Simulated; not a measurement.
# PrAl3: spectral function in the small cell's zone, part 2 of 2

How much of the parent's band structure survives the superstructure in PrAl3? Spin–orbit coupling is left out of the bands unless a step names it.

DFT, LDA+U, plane-wave PAW, default files, scalar-relativistic.

So far: Starting point; Unfolding onto the small cell.

In doubt: a part-filled 4f shell, where there is one, can sit in one of many states, so energies may not be the lowest and differences between runs may mislead.

### 2. Unfolding onto the small cell (continued)

The DOS has structure finer than the step of the table below, so its rows give means over 1 eV, whole bins alone (the curve runs from -19.7 to 2.27 eV). Peaks (eV: height): total -18.1: 12.3, -17.4: 11.2, -3.6: 9.54, -1.6: 4.75; Al 3p -4.8: 0.639, -1.6: 2.63, 0.9: 1.16, 1.6: 1.06; Pr 5d -4.7: 0.715, -1.6: 1.79, 1.1: 0.732; Al 3s -6.6: 0.538, -4.7: 1.10, 0.9: 0.485, 2.0: 0.340; Pr 4f -3.6: 8.25.

* holds the states left over by the projection beside any projected weight of its own. Table of DOS by E, zero at the Fermi level; means over each step; 7 of 8 lines; values in states/eV/cell:

```csv
E (eV),total,Al 3p,Pr 5d,Al 3s,Pr 4f,Pr 6s,Pr 6p*
-19,0,0,0,0,0,0,0
-18,3.79,0.147,0.00745,0.0351,4.3e-4,0.00415,0
-17,2.21,0.0804,0.00413,0.0136,2.3e-4,0.00240,0
-16,0,0,0,0,0,0,0
-15,0,0,0,0,0,0,0
-14,0,0,0,0,0,0,0
-13,0,0,0,0,0,0,0
-12,0,0,0,0,0,0,0
-11,0,0,0,0,0,0,0
-10,0,0,0,0,0,0,0
-9,0.00719,4.1e-4,6.9e-6,0.00344,0,0.00330,3.4e-5
-8,0.339,0.0790,0.00709,0.149,1.0e-4,0.0964,0.00713
-7,0.885,0.321,0.0824,0.361,0.00107,0.0848,0.0343
-6,0.915,0.341,0.209,0.307,0.00237,0.0322,0.0228
-5,1.59,0.451,0.346,0.600,0.0809,0.0686,0.0424
-4,2.93,0.405,0.365,0.566,1.53,0.0162,0.0454
-3,1.63,0.508,0.390,0.308,0.374,0.0234,0.0258
-2,2.48,1.41,0.795,0.152,0.0286,0.0439,0.0498
-1,2.52,1.44,0.937,0.0454,0.0266,0.00734,0.0636
0,1.36,0.616,0.505,0.145,0.0502,0.0124,0.0304
1,2.05,0.898,0.573,0.306,0.178,0.0252,0.0738
```

Sums over each group's atoms; a table of it gives point samples, which can step over narrow peaks. Table of DOS of the group by E, zero at the Fermi level; values in states/eV:

```csv
E (eV),Al2: Al 3p,Pr1: Pr 5d,Al2: Al 3s,Pr1: Pr 4f,Pr1: Pr 6s,Pr1: Pr 5p
-19,0,0,0,0,0,0
-18,0.280,0.0147,0.0482,8.3e-4,0.00863,11.6
-17,0,0,0,0,0,0
-16,0,0,0,0,0,0
-15,0,0,0,0,0,0
-14,0,0,0,0,0,0
-13,0,0,0,0,0,0
-12,0,0,0,0,0,0
-11,0,0,0,0,0,0
-10,0,0,0,0,0,0
-9,0,0,0,0,0,0
-8,0.0759,0.00531,0.152,7.9e-5,0.104,0
-7,0.296,0.0658,0.337,9.3e-4,0.0892,0
-6,0.278,0.199,0.247,0.00147,0.0252,0
-5,0.459,0.278,0.532,0.0647,0.0785,0
-4,0.371,0.339,0.557,0.751,0.00914,0
-3,0.391,0.419,0.310,0.147,0.0141,0
-2,1.02,0.498,0.130,0.0219,0.0375,0
-1,1.47,0.855,0.0348,0.0276,0.00618,0
0,0.634,0.531,0.141,0.0534,0.0127,0
1,1.10,0.702,0.392,0.193,0.0266,0
2,0.828,0.686,0.313,1.75,0.0298,0
```

Simulated valence spectra by photon energy, shown to 13 eV, since a deeper line would dwarf them at some energies; the 100 % can be that line's tail at the edge; this run's widths, added to any smearing of the DOS itself: Gaussian 0.2 eV, Lorentzian 0.05 eV plus 0.08 an eV of depth. The intensity by binding energy, zero at the Fermi level; values in % of the maximum within 13 eV:

```csv
binding energy (eV),21.2 eV,40.8 eV,1486.7 eV,2984.3 eV,8047.8 eV
-1.0,1.07,0.674,0.791,1.56,3.86
-0.5,1.87,1.01,1.13,2.15,4.85
0.0,24.1,9.02,9.02,16.4,27.8
0.5,50.9,17.4,16.9,31.2,50.7
1.0,64.2,23.3,21.3,38.9,62.8
1.5,97.7,34.4,32.1,59.4,96.8
2.0,44.3,18.5,17.7,31.8,55.0
2.5,32.7,17.3,17.3,28.6,50.1
3.0,34.8,26.9,28.1,38.8,57.9
3.5,50.7,88.6,88.9,90.8,87.8
4.0,38.9,50.1,52.2,61.9,79.6
4.5,38.4,28.1,32.0,50.0,88.4
5.0,25.2,15.7,18.6,32.8,65.7
5.5,14.8,8.53,10.3,19.4,42.0
6.0,15.4,7.84,9.58,19.1,41.8
6.5,14.5,7.89,10.0,20.6,47.5
7.0,8.02,5.40,7.34,15.8,40.2
7.5,4.30,3.53,5.19,11.7,32.8
8.0,2.37,2.34,3.73,8.82,26.7
8.5,1.31,1.49,2.49,6.17,19.6
9.0,0.799,1.06,1.80,4.69,15.4
9.5,0.569,0.922,1.63,4.44,15.0
10.0,0.439,0.887,1.63,4.61,16.0
10.5,0.354,0.901,1.72,5.00,17.6
11.0,0.293,0.953,1.88,5.57,19.9
11.5,-,1.04,2.11,6.34,22.9
12.0,-,1.17,2.41,7.37,26.7
12.5,-,1.35,2.83,8.72,31.8
```

Maxima picked by a test of local sharpness, so broad peaks and shoulders can be missing; peaks within 0.45 eV of a curve's cut are left out. Valence peaks, by row:

```csv
photon energy (eV),binding energy (eV),height (% of the maximum within 13 eV),main shell,its share (%)
21.2,6.25,16.34,Pr 5d,85.31
21.2,4.55,38.56,Pr 5d,80.23
21.2,3.6,53.14,Pr 4f,49.88
21.2,1.55,100,Pr 5d,94.87
40.8,17.75,51.63,Pr 5p,98.86
40.8,6.3,8.314,Pr 5d,40.9
40.8,3.6,100,Pr 4f,89.54
40.8,1.55,35.26,Pr 5d,66.41
1487,17.75,114.1,Pr 5p,99.57
1487,6.35,10.32,Al 3s,43.78
1487,3.6,100,Pr 4f,87.22
1487,1.55,32.97,Pr 5d,77.89
2984,17.75,361.1,Pr 5p,99.75
2984,6.35,21.06,Al 3s,46.97
2984,3.6,100,Pr 4f,73.51
2984,1.55,61.12,Pr 5d,82.58
8048,17.75,1336,Pr 5p,99.86
8048,6.45,47.67,Al 3s,51.43
8048,4.6,89.65,Al 3s,52.95
8048,3.6,92.42,Pr 4f,40.51
8048,2.45,50.19,Pr 5d,48.86
8048,1.6,100,Pr 5d,78.48
```

Shapes are the site's partial DOS without matrix elements, which overweights lines from ligand s bands. Intensity against emission energy less the core level's binding energy, zero at the Fermi level; read off at these points; values in % of the unpolarised maximum:

```csv
emission energy less the core level's binding energy (eV),Al K-beta,"Al K-beta, E along x","Al K-beta, E along y","Al K-beta, E along z","Al L2,3"
-19.0,2.37,2.37,2.36,2.36,1.20
-18.0,4.56,4.56,4.56,4.56,2.62
-17.0,3.58,3.58,3.59,3.59,1.88
-16.0,1.58,1.58,1.58,1.58,0.759
-15.0,0.894,0.895,0.894,0.894,0.503
-14.0,0.701,0.701,0.700,0.700,0.480
-13.0,0.683,0.683,0.682,0.682,0.553
-12.0,0.772,0.773,0.772,0.772,0.721
-11.0,0.991,0.991,0.990,0.990,1.06
-10.0,1.47,1.47,1.47,1.47,1.87
-9.0,2.88,2.88,2.88,2.88,5.57
-8.0,7.94,7.94,7.94,7.94,22.0
-7.0,18.1,18.1,18.0,18.0,46.5
-6.0,22.4,22.5,22.4,22.4,48.4
-5.0,27.5,27.5,27.4,27.4,80.0
-4.0,29.8,29.0,30.2,30.2,83.6
-3.0,39.5,40.2,39.2,39.2,48.0
-2.0,80.7,81.6,80.3,80.3,24.9
-1.4,99.6,99.9,99.4,99.4,15.6
-1.0,85.5,85.5,85.5,85.5,9.90
0.0,29.7,29.4,29.2,29.2,6.71
1.0,5.27,5.23,5.20,5.20,0.791
```

Sums over each group's atoms; left-over states aren't shared out by site. Site centres, by row:

```csv
group,element,shell,occupied states,centre of occupied part (eV),centre up to the window's top (eV)
Pr1,Pr,6s,0.3865,-5.883,-4.925
Pr1,Pr,5p,5.702,-17.76,-17.76
Pr1,Pr,5d,3.45,-2.596,-1.515
Pr1,Pr,4f,2.064,-3.625,-1.12
Al2,Al,3s,2.576,-5.038,-3.767
Al2,Al,3p,5.511,-3.376,-2.192
```

The spectra weight each projected shell by its atomic cross section (Dirac–Hartree–Slater) and angular factor, for unpolarised light with the analyser at 54.7° from the beam. Broadening, on top of any smearing of the DOS itself: a Gaussian of 0.2 eV and a Lorentzian of 0.05 eV plus 0.08 times the binding energy (full widths), Fermi edge at 77 K. Curves are cut 10 eV under the photon energy, above any shell that the free atom's threshold puts out of reach, or at the lower edge of the window: 11.2 eV at 21.2 eV, 19.8 eV at 40.8 eV, 19.8 eV at 1486.7 eV, 19.8 eV at 2984.3 eV and 19.8 eV at 8047.8 eV. A star in tables and legends marks shells that hold the states left over by the projection (0.3 % of the filled ones), a stand-in for orbitals that the files don't project on. Dipole terms alone, which is rough above 3 keV; no background, satellites or final-state effects.

Share of each shell in the spectrum's area (%), by photon energy:

```csv
shell,21.2 eV,40.8 eV,1486.7 eV,2984.3 eV,8047.8 eV
Pr 5p,0.0,42.7,61.6,77.3,88.8
Pr 5d,83.8,18.3,13.0,10.1,4.9
Pr 4f,9.0,26.8,16.9,5.6,0.9
Al 3s,3.5,4.9,6.3,5.5,4.1
Al 3p,3.4,7.1,1.6,0.7,0.2
```

Cross sections used, in Mb an electron:

```csv
shell,21.2 eV,40.8 eV,1486.7 eV,2984.3 eV,8047.8 eV
Pr 5p,-,0.61,0.0016,4.1e-4,4.3e-5
Pr 5d,2.7,0.42,5.3e-4,8.7e-5,3.8e-6
Pr 4f,0.48,1.0,0.0012,8.1e-5,1.2e-6
Al 3s,0.15,0.15,3.5e-4,6.3e-5,4.3e-6
Al 3p,0.070,0.10,4.0e-5,3.8e-6,1.0e-7
```

States with weight above 0.08 nearest the zero at Γ of the zone, within the window kept, -8.6 to 2.6 eV (levels that the program groups as degenerate share a row):

```csv
E (eV),"weight, total",spin
-8.58,0.84,down
-3.73,0.45,up
-0.97,0.10,up
-0.92,0.10,down
1.51,0.13,up
1.52,0.27,up
1.75,0.25,down
1.83,0.12,down
1.94,0.19,up
2.50,0.51,up
```

States with weight above 0.08 nearest the zero at X of the zone, within the window kept, -8.6 to 2.6 eV (levels that the program groups as degenerate share a row):

```csv
E (eV),"weight, total",spin
-0.97,0.84,up
-0.97,0.11,up
-0.92,0.84,down
-0.91,0.11,down
1.52,0.83,up
1.75,0.84,down
1.94,0.30,up
2.31,0.32,up
2.37,0.32,down
2.50,0.50,up
```

States with weight above 0.08 nearest the zero at U of the zone, within the window kept, -8.6 to 2.6 eV (levels that the program groups as degenerate share a row):

```csv
E (eV),"weight, total",spin
-1.51,0.68,up
-1.41,0.68,down
-1.31,0.66,up
-1.22,0.67,down
0.03,0.49,down
0.06,0.50,up
2.11,0.30,up
2.40,0.23,up
2.46,0.24,up
2.55,0.22,up
```

States with weight above 0.08 nearest the zero at K of the zone, within the window kept, -8.6 to 2.6 eV (levels that the program groups as degenerate share a row):

```csv
E (eV),"weight, total",spin
-1.51,0.68,up
-1.41,0.68,down
-1.31,0.66,up
-1.22,0.67,down
0.03,0.49,down
0.06,0.50,up
2.11,0.30,up
2.40,0.23,up
2.46,0.24,up
2.55,0.22,up
```

At this lattice the functional leaves a pressure of -4.4 GPa, which narrows the bands against the functional's own equilibrium. At the Fermi level the DOS is 1.43 states/eV a cell, and on the broadened curves Al 3p holds 45 % of the total there.

### 3. Results

```yaml
least_gap_of_the_main_run_on_its_meshes_and_path: under 0.05 eV or none
weight_of_the_stored_levels_near_the_edges_6_ev_each_way_at_most_held_by_levels_of_under_half_a_state: 66 %, in 16.7 levels a point
strongest_listed_peak_within_13_ev_of_the_zero_at_1486p7_ev: 3.6 eV binding, mostly Pr 4f
strongest_listed_peak_within_13_ev_of_the_zero_at_21p2_ev: 1.6 eV binding, mostly Pr 5d
pr_4f_centre_of_the_filled_part: -3.63 eV (2.1 states an atom)
```

In PrAl3, 7 % of the unfolded weight of the stored levels near the edges (6 eV each way at most) lies in levels of weight 0.8 or more, which follow one band of the small cell, and 66 % in levels under 0.5; close or degenerate levels can share a band's weight without a visible splitting, and the cell has no clear gap on its mesh. At 21.2 eV the valence spectrum has its highest listed peaks within 10.8 eV at 1.6 eV (Pr 5d), 3.6 eV (mixed, Pr 4f leading) and 4.5 eV (Pr 5d). At 1486.7 eV the valence spectrum has its highest listed peaks within 13 eV at 1.6 eV (Pr 5d) and 3.6 eV (Pr 4f), and the deeper Pr 5p line at 17.8 eV is higher still (without the spin–orbit splitting that a measurement shows). The shell named is the one with most of the intensity, cross sections included, not always the one with most states there. The state is magnetic, reached from one typed start; no other magnetic start was tried. The structure comes from a computed Materials Project entry, not from a measurement. Band theory can't give the multiplets or the screened and unscreened peaks that open f shells show in photoemission, so the f part is a rough guide. Spin–orbit coupling is left out, which matters for the heavy atoms here. The small cell is a construct: the lattice that results if the sites told apart by the superstructure are taken as alike. No such crystal need exist. Point labels of the unfolded spectra are those of the small cell's ideal zone; band tables of other cells use their own zones, and a strained cell shifts the points a little. In an ordered cell, fractional weights come from the new period, which folds the small cell's bands onto each other and mixes them.

Measured cost: 6.8 s on 4 threads of AMD EPYC 9R45 (Zen 5), shared host (SCF, states at listed k-points, bands and DOS, LDA+U, spin-polarised, PrAl3, 4 atoms, k-mesh 8×8×8, cutoff 420 eV, dense mesh 12×12×12).

[Logs are printed without paths, hosts, clocks, repeated set-up lines and the standing remarks that a program may print on its own settings, such as how far it seeks lower states.]

[Hosts, paths, dates, database ids (printed as entryN), source tags and the programs' standing remarks are cut or masked in the printed files.]

[Maps of the electrostatic potential energy from the program leave out the sawtooth potential of an applied field or a dipole correction, so their vacuum need not be flat; work functions include it.]
